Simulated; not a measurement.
**CoPtO2 (R-3m): coupling and resistivity by level of theory**

Wanted: the spread of λ and resistivity of CoPtO2 (R-3m) over levels of theory. The first relaxation steps of the session are not shown, so no cell shown is the starting entry, unless a step says so.

Main program and level: unnamed code; DFT PBE, scalar-relativistic, plane waves, PAW, in the first sound run; inputs show where later runs differ.

The experiments to compare with:

“Nearly-free electrons in a 5d delafossite oxide metal” (2015, arxiv:1510.02439) reports for PtCoO2, by four-probe a.c. transport (single crystal microstructured by focused ion beam): in-plane resistivity at 300 K (in-plane resistivity at room temperature) 2.1 μΩ cm.

**1. The cell after earlier relaxation steps**

The structure is trigonal, space group R-3m (No. 166). The conventional cell has a = 2.853 Å, b = 2.853 Å, c = 17.921 Å, α = 90.00°, β = 90.00°, γ = 120.00°. Nearest to Co lie 6 O at 1.91 Å. Nearest to Pt lie 2 O at 2.01 Å. Nearest to O lie 3 Co at 1.91 Å and 1 Pt at 2.01 Å. Farther neighbours and most contacts between anions are not listed.

Structure file:

```cif
data_structure
_symmetry_space_group_name_H-M 'P 1'
_symmetry_Int_Tables_number 1
_cell_length_a 6.1966
_cell_length_b 6.1966
_cell_length_c 6.1966
_cell_angle_alpha 26.617
_cell_angle_beta 26.617
_cell_angle_gamma 26.617
_cell_volume 42.10
loop_
_atom_site_label
_atom_site_type_symbol
_atom_site_fract_x
_atom_site_fract_y
_atom_site_fract_z
_atom_site_occupancy
Co1 Co 0.50000 0.50000 0.50000 1
Pt2 Pt 0.00000 0.00000 0.00000 1
O3 O 0.88764 0.88764 0.88764 1
O4 O 0.11236 0.11236 0.11236 1
```

**2. Tight relaxation**

Residual forces and stress shift phonon frequencies, so the cell is relaxed again, with tight thresholds and the mesh and smearing of this input. Earlier relaxation steps are not shown.

Input file input.yaml:

```yaml
crystal:
  lattice:
    - [1.4264128051, 0.823539817, 5.9737333687]
    - [-1.4264128051, 0.823539817, 5.9737333687]
    - [0.0, -1.647079634, 5.9737333687]
  atoms:
    - { symbol: Co, position: [0.5, 0.5, 0.5] }
    - { symbol: Pt, position: [0.0, 0.0, 0.0] }
    - { symbol: O, position: [0.8876363369, 0.8876363369, 0.8876363369] }
    - { symbol: O, position: [0.1123636631, 0.1123636631, 0.1123636631] }
kpoints:
  mp_grid: { grid: [12, 12, 12] }
hamiltonian:
  xc: pbe
scf:
  occupations: { method: methfessel_paxton, width: 0.2 }
output:
  forces: true
  stress: true
  eigenvalues: true
relax:
  adjacent_minimum: "off"
  f_tol: 0.001
  max_steps: 60
  cell: { stress_tol: 0.01 }
```

The run is started by

```bash
dft run input.yaml --threads 8 --pin off --max-ram 16384MiB --backend cpu --events-out ev --progress --plain --runs-dir out
```

Numbers of over 12 decimals in the logs are rounded to 6 here.

Output:

```text
[the first part of the log is left out]
  E_vpaw       = -843.249748  (= ΣTr[D̂ρ^β])
  E_aug_tail   = 0.005012  (compensation charges beyond the density's cutoff)
  E_ewald      = -5667.842258
  E_smearing   = -0.001764  (= −TS)
  E_closure    = -0.000000  (closes the sum)
  Σ components = -18782.420364   (vs F -18782.420364, Δ=0.00e0)
--- Forces (eV/Å), atoms counted from 1 ---
  atom   1  Co     0.00000000     0.00000000     0.00000000
  atom   2  Pt     0.00000000     0.00000000    -0.00000000
  atom   3  O     -0.00000000     0.00000000     0.00000273
  atom   4  O      0.00000000    -0.00000000    -0.00000273
  max |Σ_I F_I| component: 4.24e-22 eV/Å
--- Stress (GPa, compression-positive) ---
       -0.001965       0.000000      -0.000000
        0.000000      -0.001965       0.000000
       -0.000000       0.000000      -0.002366
  P = ⅓ Tr σ = -0.0021 GPa (-0.021 kbar)
--- Band table (eV; the first three rows and the last of 189) ---
  k-point 0: bands = ["-82.6352", "-79.6533", "-42.9400", "-42.9400", "-42.8986", "-37.2243", "-36.5400", "-36.5400", "-5.4247", "-3.5610", "6.5451", "9.1377", "9.6018", "9.6018", "11.5160", "12.7248", "12.7248", "12.9017", "12.9017", "14.1155", "14.1155", "14.4226", "14.4226", "14.5413", "17.8183", "17.8183", "18.6380", "21.4713", "24.7569"]
  k-point 1: bands = ["-82.6342", "-79.6528", "-42.9446", "-42.9411", "-42.8979", "-37.2223", "-36.5574", "-36.5443", "-5.3469", "-3.5550", "6.6464", "9.3246", "9.3786", "9.6392", "11.7081", "12.2996", "12.4923", "12.8209", "13.0818", "14.0276", "14.1453", "14.4054", "14.5619", "14.5805", "17.6603", "17.7556", "18.7548", "21.8781", "24.9469"]
  k-point 2: bands = ["-82.6317", "-79.6516", "-42.9571", "-42.9441", "-42.8959", "-37.2166", "-36.6048", "-36.5562", "-5.1263", "-3.5410", "6.9203", "8.9418", "9.7422", "9.7942", "11.4383", "11.9839", "12.0514", "12.6474", "13.5456", "13.6497", "14.1427", "14.4338", "14.7250", "14.8747", "17.3194", "17.5976", "19.0028", "22.8728", "25.4805"]
  k-point 188: bands = ["-82.6352", "-79.6532", "-42.9400", "-42.9400", "-42.8985", "-37.2243", "-36.5400", "-36.5400", "-5.1934", "-3.9242", "8.1400", "8.8143", "9.5472", "9.7400", "9.7400", "12.0591", "12.0591", "12.9100", "12.9100", "14.2059", "14.2059", "15.1536", "15.2398", "15.2398", "17.4098", "17.4098", "19.8810", "20.4170", "24.5995"]
--- Relaxed structure (4 steps of the walk, 4 accepted, 2 SCFs on fresh bases) ---
  F+E_penalty+E_count = -18782.42036414 eV   max|allowed force component| = 2.728e-6 eV/Å   (the final SCF, on the basis selected at the relaxed cell)
  cell:  # Å, volume = 42.1081 Å³
    - [1.426661, 0.823683, 5.972194]
    - [-1.426661, 0.823683, 5.972194]
    - [0, -1.647366, 5.972194]
  atoms:
    - { symbol: Co, position: [0.500000, 0.500000, 0.500000] }
    - { symbol: Pt, position: [0, 0, 0] }
    - { symbol: O, position: [0.887631, 0.887631, 0.887631] }
    - { symbol: O, position: [0.112369, 0.112369, 0.112369] }
```

The job ended after 9.2 s (8 threads of Arm Neoverse V2, shared host; peak memory 0.56 GiB).

This run has no spin polarisation although its electron count is odd.

Little changed from the start: no atom moved by 0.005 Å and no cell edge by 0.1 %.

Numbers from this step:

```
pressure          : -0.002099 GPa
volume per atom   : 10.53 Å³
metallic on mesh  : yes
gap on the k-mesh : 0 eV
```

The largest force is now 2.7e-6 eV/Å and the largest stress component 0.0024 GPa.

**3. Relaxing tightly for phonons (LDA, PAW)**

The cell is relaxed at this level, with tight thresholds.

This step: DFT LDA, scalar-relativistic, plane waves, PAW.

input.yaml, as its differences from that of step 2:

```diff
@@ -13,3 +13,3 @@
 hamiltonian:
-  xc: pbe
+  xc: lda
 scf:
```

Total energies of two functionals don't compare.

Output:

```text
[the first part of the log is left out]
  E_aug_tail   = 0.004931  (compensation charges beyond the density's cutoff)
  E_ewald      = -5800.165278
  E_core_change = 1.075963  (= ΣΔE_core)
  E_smearing   = 0.000265  (= −TS)
  E_closure    = -0.000000  (closes the sum)
  Σ components = -18416.991322   (vs F -18416.991322, Δ=0.00e0)
--- Forces (eV/Å), atoms counted from 1 ---
  atom   1  Co    -0.00000000     0.00000000     0.00000000
  atom   2  Pt     0.00000000    -0.00000000     0.00000000
  atom   3  O     -0.00000000     0.00000000     0.00001426
  atom   4  O      0.00000000    -0.00000000    -0.00001426
  max |Σ_I F_I| component: 9.25e-18 eV/Å
--- Stress (GPa, compression-positive) ---
       -0.000402       0.000000      -0.000000
        0.000000      -0.000402      -0.000000
       -0.000000      -0.000000      -0.000333
  P = ⅓ Tr σ = -0.0004 GPa (-0.004 kbar)
--- Band table (eV; the first three rows and the last of 189) ---
[...]
--- Relaxed structure (9 steps of the walk, 9 accepted, 3 SCFs on fresh bases) ---
[...]
cell:  # Å, volume = 39.2656 Å³
    - [1.390789, 0.802973, 5.860019]
    - [-1.390789, 0.802973, 5.860019]
    - [0, -1.605945, 5.860019]
  atoms:
    - { symbol: Co, position: [0.500000, 0.500000, 0.5] }
    - { symbol: Pt, position: [0, 0, 0] }
    - { symbol: O, position: [0.887685, 0.887685, 0.887685] }
    - { symbol: O, position: [0.112315, 0.112315, 0.112315] }
```

Wall time 18 s (8 threads); peak memory 0.55 GiB; 2.1 min of CPU time.

Step by step:

| step | energy less that of the first step (eV) | largest force component (eV/Å) | pressure (GPa) | volume (Å³) |
| --- | --- | --- | --- | --- |
| 1 | 0.0000 | 0.1758 | -17.31 | 42.10 |
| 2 | -0.1547 | 0.4536 | -4.66 | 39.90 |
| 3 | -0.1730 | 0.1929 | 0.02 | 39.29 |
| 4 | -0.1742 | 0.0021 | 0.01 | 39.32 |
| 5 | -0.1742 | 0.0009 | 0.00 | 39.33 |
| 6 | -0.1742 | 0.0003 | 0.00 | 39.33 |
| 7 | -0.1624 | 0.0026 | -0.48 | 39.33 |
| 8 | -0.1629 | 0.0014 | 0.00 | 39.27 |
| 9 | -0.1630 | 0.0005 | 0.00 | 39.27 |
| 10 | -0.1625 | 0.0004 | -0.01 | 39.27 |
| 11 | -0.1625 | 0.0000 | 0.00 | 39.27 |
| 12 | -0.1625 | 0.0000 | 0.00 | 39.27 |

The log counts 3 steps on a newly chosen plane-wave basis, not all of them marked here; energy and pressure can jump at such steps.

| conventional cell, symmetrised | before | after | change |
| --- | --- | --- | --- |
| a (Å) | 2.853 | 2.782 | -2.5 % |
| b (Å) | 2.853 | 2.782 | -2.5 % |
| c (Å) | 17.921 | 17.580 | -1.9 % |
| volume (Å³/atom) | 10.53 | 9.82 | -6.7 % |

This step gave:

* pressure: -3.79e-4 GPa
* volume per atom: 9.816 Å³

The largest force is now 1.4e-5 eV/Å and the largest stress component 4.0e-4 GPa, small enough for phonons.

[end of part 1 of 6]

[Logs are printed without paths, hosts, clocks, repeated set-up lines and the standing remarks that a program may print on its own settings, such as how far it seeks lower states.]

[Hosts, paths, dates, database ids (printed as entryN), source tags and the programs' standing remarks are cut or masked in the printed files.]
